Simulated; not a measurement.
# Bands by layer and vacuum level of trilayer GaS, part 4 of 4

How far below the vacuum do the levels of trilayer GaS lie, and where along the normal do they sit?

DFT, PBEsol, plane-wave PAW, default files, scalar-relativistic (the session's first sound run).

So far, gap on the k-mesh (eV): step 2 (the crystal that the slab is cut from) 1.46.

### 5. With spin–orbit coupling

This step: DFT, PBEsol, plane-wave PAW, default files, with spin-orbit coupling.

Spin–orbit coupling splits and shifts levels of heavy atoms, so the bands are solved again with spinors.

File input.yaml:

```yaml
crystal:
  lattice:
    - [3.5850000002, 0.0, 0.0]
    - [-1.7925000001, 3.1047010728, 0.0]
    - [0.0, 0.0, 35.15]
  atoms:
    - { symbol: S, position: [0.6666666667, 0.3333333333, 0.7777345768] }
    - { symbol: Ga, position: [0.3333333333, 0.6666666667, 0.7472412867] }
    - { symbol: Ga, position: [0.3333333333, 0.6666666667, 0.6782910774] }
    - { symbol: S, position: [0.6666666667, 0.3333333333, 0.6479621696] }
    - { symbol: S, position: [0.3333333333, 0.6666666667, 0.5647114334] }
    - { symbol: Ga, position: [0.6666666667, 0.3333333333, 0.5344265706] }
    - { symbol: Ga, position: [0.6666666667, 0.3333333333, 0.4655734294] }
    - { symbol: S, position: [0.3333333333, 0.6666666667, 0.4352885666] }
    - { symbol: S, position: [0.6666666667, 0.3333333333, 0.3520378304] }
    - { symbol: Ga, position: [0.3333333333, 0.6666666667, 0.3217089226] }
    - { symbol: Ga, position: [0.3333333333, 0.6666666667, 0.2527587133] }
    - { symbol: S, position: [0.6666666667, 0.3333333333, 0.2222654232] }
kpoints:
  mp_grid: { grid: [12, 12, 1] }
  band_path:
    path:
      - [0.3333333333333, 0.3333333333333, 0.0]
      - [0.0, 0.0, 0.0]
      - [0.5, 0.0, 0.0]
      - [0.3333333333333, 0.3333333333333, 0.0]
    npoints: 20
scf:
  occupations: { method: fermi_dirac, width: 0.02 }
  n_extra_bands: 28
hamiltonian:
  xc: pbesol
  pseudopotentials: { kind: paw_fr }
output:
  forces: true
  write_potential: true
  volumetric_format: []
  fatbands: true
magnetization:
  noncollinear: true
  spin_orbit: true
```

On the command line:

```
$ dft run input.yaml --threads 4 --pin off --max-ram 12288MiB --backend cpu --events-out ev --progress --plain --runs-dir out
```

Numbers of over 12 decimals in the logs are rounded to 6 here.

The program printed:

```text
[...]
non-collinear run that drives no moment, with spin-orbit: no starting moment large enough to seed its density (crystal.atoms[].spin), no starting occupations that ask for one, no magnetisation constraint and no magnetic field, so the semilocal B_xc is pinned to zero
Crystal: 12 atoms, lattice volume = 391.232 Å³
Basis set: ecut = 420 eV, 7503 PW (Γ), exchange–correlation on 48×48×480 points (8 copies of the dense FFT grid, shifted against one another)
Bands: 142, of which v1, the nominal top of the filled ones, is band 114 counted from 1 (113 counted from 0)
Symmetry: 12 space group operations + 12 with time reversal
[...]
k-points: 19 of 144 (time reversal used)
Projection manifold: j_resolved (fully-relativistic pseudo-atomic orbitals)
[...]
SCF iter   1: F=—  HF=-27778.254033 eV  |F-HF|=—  |Δ(HF+E_count)|=         —  Δρ=3.25e-2  dr2=4.70e0  dr2_m=0.00e0 (ungated)  ethr=3.10e-3  |M|=0.00e0 ∫|m|=0.00e0 μB  |m|>n=0.0e0 m-floor=0.0e0 τ_xc=0.0e0  β_m=0.30  ⟨swp⟩=6.5  Hψ=12895  notcnv=0  defer=59
[...]
spin=Noncollinear: Resta preconditioning applied to the charge; magnetization (m_x, m_y, m_z) channels mix plain (no charge-response kernel on spin).
SCF iter   2: F=—  HF=-27777.323839 eV  |F-HF|=—  |Δ(HF+E_count)|=   9.30e-1  Δρ=2.23e-2  dr2=1.74e0  dr2_m=0.00e0 (ungated)  ethr=3.10e-3  |M|=0.00e0 ∫|m|=0.00e0 μB  |m|>n=0.0e0 m-floor=0.0e0 τ_xc=0.0e0  β_m=0.51  ⟨swp⟩=2.4  Hψ=3676  notcnv=0  defer=404
[...]
SCF iter  10: F=-27776.903185 eV  HF=-27776.903185 eV  |F-HF|=6.11e-8  |Δ(HF+E_count)|=   2.56e-7  Δρ=3.00e-6  dr2=2.56e-8  dr2_m=0.00e0 (ungated)  ethr=8.77e-11  |M|=0.00e0 ∫|m|=0.00e0 μB  |m|>n=0.0e0 m-floor=0.0e0 τ_xc=0.0e0  ⟨swp⟩=19.2  Hψ=25148  notcnv=0
SCF 1 converged in 10 iterations: F = -27776.903185 eV  dr2 = 2.56e-8
[...]
SCF converged after 10 iterations
Magnetization: |M| = 0.0000 μB,  M = (+0.0000, +0.0000, +0.0000) μB
Absolute magnetization: 0.0000 μB (∫|m|)
  site 0: m = (+0.0000, +0.0000, +0.0000) μB, |m| = 0.0000 μB  (R = 0.96 Å)
  site 1: m = (+0.0000, +0.0000, +0.0000) μB, |m| = 0.0000 μB  (R = 0.96 Å)
  site 2: m = (+0.0000, +0.0000, +0.0000) μB, |m| = 0.0000 μB  (R = 0.96 Å)
  site 3: m = (+0.0000, +0.0000, +0.0000) μB, |m| = 0.0000 μB  (R = 0.96 Å)
  site 4: m = (+0.0000, +0.0000, +0.0000) μB, |m| = 0.0000 μB  (R = 0.96 Å)
  site 5: m = (+0.0000, +0.0000, +0.0000) μB, |m| = 0.0000 μB  (R = 0.96 Å)
  site 6: m = (+0.0000, +0.0000, +0.0000) μB, |m| = 0.0000 μB  (R = 0.96 Å)
  site 7: m = (+0.0000, +0.0000, +0.0000) μB, |m| = 0.0000 μB  (R = 0.96 Å)
  site 8: m = (+0.0000, +0.0000, +0.0000) μB, |m| = 0.0000 μB  (R = 0.96 Å)
  site 9: m = (+0.0000, +0.0000, +0.0000) μB, |m| = 0.0000 μB  (R = 0.96 Å)
  site 10: m = (+0.0000, +0.0000, +0.0000) μB, |m| = 0.0000 μB  (R = 0.96 Å)
  site 11: m = (+0.0000, +0.0000, +0.0000) μB, |m| = 0.0000 μB  (R = 0.96 Å)
Free energy (F): -27776.903185 eV
[...]
Internal energy: -27776.903185 eV  (E = F + TS)
E sigma→0 (E₀):  -27776.903185 eV
Fermi energy:    2.957303 eV
[...]
--- Forces (eV/Å), atoms counted from 1 ---
  atom   1  S      0.00000000     0.00000000     0.06340342
  atom   2  Ga     0.00000000    -0.00000000     0.03844724
  atom   3  Ga     0.00000000    -0.00000000     0.03915272
  atom   4  S      0.00000000     0.00000000    -0.00707959
  atom   5  S     -0.00000000    -0.00000000     0.02144902
  atom   6  Ga     0.00000000     0.00000000    -0.01952757
  atom   7  Ga     0.00000000     0.00000000     0.01952757
  atom   8  S     -0.00000000    -0.00000000    -0.02144902
  atom   9  S      0.00000000     0.00000000     0.00707959
  atom  10  Ga     0.00000000    -0.00000000    -0.03915272
  atom  11  Ga     0.00000000    -0.00000000    -0.03844724
  atom  12  S      0.00000000     0.00000000    -0.06340342
  max |Σ_I F_I| component: 6.01e-17 eV/Å
--- Band table (eV; the first three rows and the last of 19) ---
  k-point 0: bands = [... 110 lower, 1.5465, 1.5465, 2.1577, 2.1577, 3.9491, 3.9491, 4.2397, 4.2397, ... 24 higher]
  k-point 1: bands = [... 110 lower, 1.6535, 1.6535, 2.1591, 2.1591, 4.4041, 4.4041, 4.6174, 4.6174, ... 24 higher]
  k-point 2: bands = [... 110 lower, 1.6807, 1.6807, 2.0200, 2.0200, 5.0359, 5.0359, 5.0963, 5.0963, ... 24 higher]
  k-point 18: bands = [... 110 lower, 0.3369, 0.3564, 0.3786, 0.3987, 3.9366, 3.9384, 4.1710, 4.1898, ... 24 higher]
```

Wall time 4.3 min (4 threads of Intel Xeon 6975P-C (Granite Rapids), shared host); peak memory 5 GiB.

This step gave:

- free energy: -27776.9032 eV
- gap on the path: 1.578 eV
- least direct gap on the path: 1.791 eV
- valence top on path: 0.0064 eV
- ionisation potential, upper face: 5.650 eV
- upper vacuum level less the lowest empty level (Kohn–Sham affinity): 4.065 eV
- ionisation potential, lower face: 5.650 eV

The electronic bands at the labelled points (eV, zero at the valence-band maximum; v1 is the highest filled band, c1 the lowest empty one):

| point | v4 | v3 | v2 | v1 | c1 | c2 | c3 | c4 |
| --- | --- | --- | --- | --- | --- | --- | --- | --- |
| K | -1.82 | -1.80 | -1.78 | -1.76 | 1.78 | 1.78 | 2.01 | 2.03 |
| halfway | -0.73 | -0.73 | -0.70 | -0.70 | 2.97 | 2.98 | 3.07 | 3.08 |
| Γ | -0.61 | -0.61 | 0.00 | 0.00 | 1.79 | 1.79 | 2.08 | 2.08 |
| halfway | -0.64 | -0.64 | -0.52 | -0.52 | 2.32 | 2.32 | 2.48 | 2.48 |
| M | -1.84 | -1.84 | -1.61 | -1.61 | 1.58 | 1.58 | 1.74 | 1.74 |
| halfway | -1.79 | -1.78 | -1.60 | -1.60 | 2.27 | 2.27 | 2.30 | 2.30 |
| K | -1.82 | -1.80 | -1.78 | -1.76 | 1.78 | 1.78 | 2.01 | 2.03 |

Of the projections kept (layer 1, layer 2, layer 3, middle, remaining atoms, not projected), the largest for each band there; the rest of the weight can lie on other orbitals:

| point | v4 | v3 | v2 | v1 | c1 | c2 | c3 | c4 |
| --- | --- | --- | --- | --- | --- | --- | --- | --- |
| K | remaining atoms 0.67 | remaining atoms 0.67 | remaining atoms 0.48 | remaining atoms 0.48 | remaining atoms 0.43 | remaining atoms 0.44 | remaining atoms 0.53 | remaining atoms 0.53 |
| Γ | remaining atoms 0.66 | remaining atoms 0.66 | remaining atoms 0.72 | remaining atoms 0.72 | remaining atoms 0.54 | remaining atoms 0.54 | remaining atoms 0.62 | remaining atoms 0.62 |
| M | remaining atoms 0.60 | remaining atoms 0.60 | remaining atoms 0.57 | remaining atoms 0.57 | remaining atoms 0.45 | remaining atoms 0.45 | remaining atoms 0.53 | remaining atoms 0.53 |
| K | remaining atoms 0.67 | remaining atoms 0.67 | remaining atoms 0.48 | remaining atoms 0.48 | remaining atoms 0.43 | remaining atoms 0.44 | remaining atoms 0.53 | remaining atoms 0.53 |

Side by side:

| quantity | this run | base run | difference |
| --- | --- | --- | --- |
| ionisation potential, upper face (eV) | 5.6497 | 5.6512 | -0.00150 |
| upper vacuum level less the lowest empty level (Kohn–Sham affinity) (eV) | 4.0652 | 4.0658 | -6.0e-4 |
| gap on the k-mesh (eV) | 1.5845 | 1.5854 | -8.5e-4 |

On this path the gap is indirect, 1.58 eV, with the valence top between K and Γ and the conduction bottom at M. The least direct gap is 1.79 eV.

### 6. Outcome

```yaml
ionisation_potential: 5.65 eV
electron_affinity_kohn_sham: 4.07 eV
```

What this shows: The valence top of trilayer GaS lies 5.65 eV below the vacuum and the lowest empty level 4.07 eV without spin–orbit coupling (5.65 and 4.07 eV with it). The gap on the path is indirect, from a point between K and Γ to M; with spin–orbit coupling it is indirect, from a point between K and Γ to M, 1.58 eV. The scalar-relativistic gap is 0.12 eV wider than in the crystal as given, the usual direction, since the bands that disperse along the stacking narrow in few sheets; relaxation of the sheet may add to it. At 21.2 eV the valence spectrum has its highest listed peaks within 10.8 eV at 0.9 eV (S 3p), 2.4 eV (S 3p) and 6.5 eV (S 3p). At 1486.7 eV the valence spectrum has its highest listed peaks within 13 eV at 2.4 eV (S 3p), 4.1 eV (mixed, S 3p leading), 6.6 eV (mixed, Ga 4s leading) and 12.5 eV (S 3s), and the deeper Ga 3d line at 14.7 eV is higher still (without the spin–orbit splitting that a measurement shows). The shell named is the one with most of the intensity, cross sections included, not always the one with most states there. In the main run, from 1486.7 eV towards hard X-rays the S 3s share grows by 31 points, as its cross section falls more slowly with photon energy than those of the shells it gains on. With spin-orbit coupling on, the ionisation potential stays within 0.02 eV. The in-plane lattice is the parent's, not this functional's own, and band edges are sensitive to such strain. Semilocal functionals put filled localised shells such as Ga 3d too near the top of the filled states. The affinity uses the Kohn–Sham gap, which is too small, so the true affinity is lower and the true ionisation potential usually higher.

[Logs are printed without paths, hosts, clocks, repeated set-up lines and the standing remarks that a program may print on its own settings, such as how far it seeks lower states.]

[Hosts, paths, dates, database ids (printed as entryN), source tags and the programs' standing remarks are cut or masked in the printed files.]

[Maps of the electrostatic potential energy from the program leave out the sawtooth potential of an applied field or a dipole correction, so their vacuum need not be flat; work functions include it.]
